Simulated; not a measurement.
GaN (P6_3mc), computed twice by G0W0.

The database entry behind the starting cell has ideal inner coordinates that were not refined, so it need not match the best structure at ambient conditions.

It takes space group P6_3mc (No. 186, hexagonal). Conventional cell: a = 3.190 Å, b = 3.190 Å, c = 5.189 Å, α = 90.00°, β = 90.00°, γ = 120.00°. Nearest to Ga lie 4 N at 1.95 Å. Nearest to N lie 4 Ga at 1.95 Å. Farther neighbours and most contacts between anions are not listed.

```xyz
4
Lattice="3.1900 0.0000 0.0000 -1.5950 2.7626 0.0000 0.0000 0.0000 5.1890" Properties=species:S:1:pos:R:3 pbc="T T T"
Ga    1.5950    0.9209    0.0000
Ga    0.0000    1.8417    2.5945
N     1.5950    0.9209    1.9459
N     0.0000    1.8417    4.5404
```

The cell and positions come from the Crystallography Open Database and are kept as given unless a step says otherwise. PAW set soft_1, made with PBE.

The first (start PBE, 6×6×4 mesh, 136 empty bands, screening to 120 eV; 1 × NVIDIA H100 80GB HBM3 (shared by 6 runs) with 3 threads of AMD EPYC 7R13 (Zen 3), shared host) gave, on its mesh: starting gap 1.89 eV, G0W0 gap 3.01 eV, RPA ε∞ (mean) 6.02, 19 s.

The second gave: starting gap 1.89 eV, G0W0 gap 3.01 eV, RPA ε∞ (mean) 6.02, 39 s.

Q: What was changed in the input? Choose among start, files, mesh, bands and cutoff, frequency model or another key.

Changed: frequency model from contour deformation to plasmon pole. The starting gap stayed, which rules out the functional and points to the GW step. Other changes could give like numbers; this is the one that was made.

Limits: not at the basis limit; no spin-orbit coupling.

[Paths, hosts, dates, memory and timing lines, banners, echoed tables and standing remarks are left out of the program output.]

[Logs are printed without paths, hosts, clocks, repeated set-up lines and the standing remarks that a program may print on its own settings, such as how far it seeks lower states.]

[Runs of the session that timed out or met a known fault of the program may be left out.]

[Cells called generated may have been cut or substituted from an entry of the Crystallography Open Database or the Materials Project.]

[Hosts, paths, dates, database ids (printed as entryN), source tags and the programs' standing remarks are cut or masked in the printed files.]
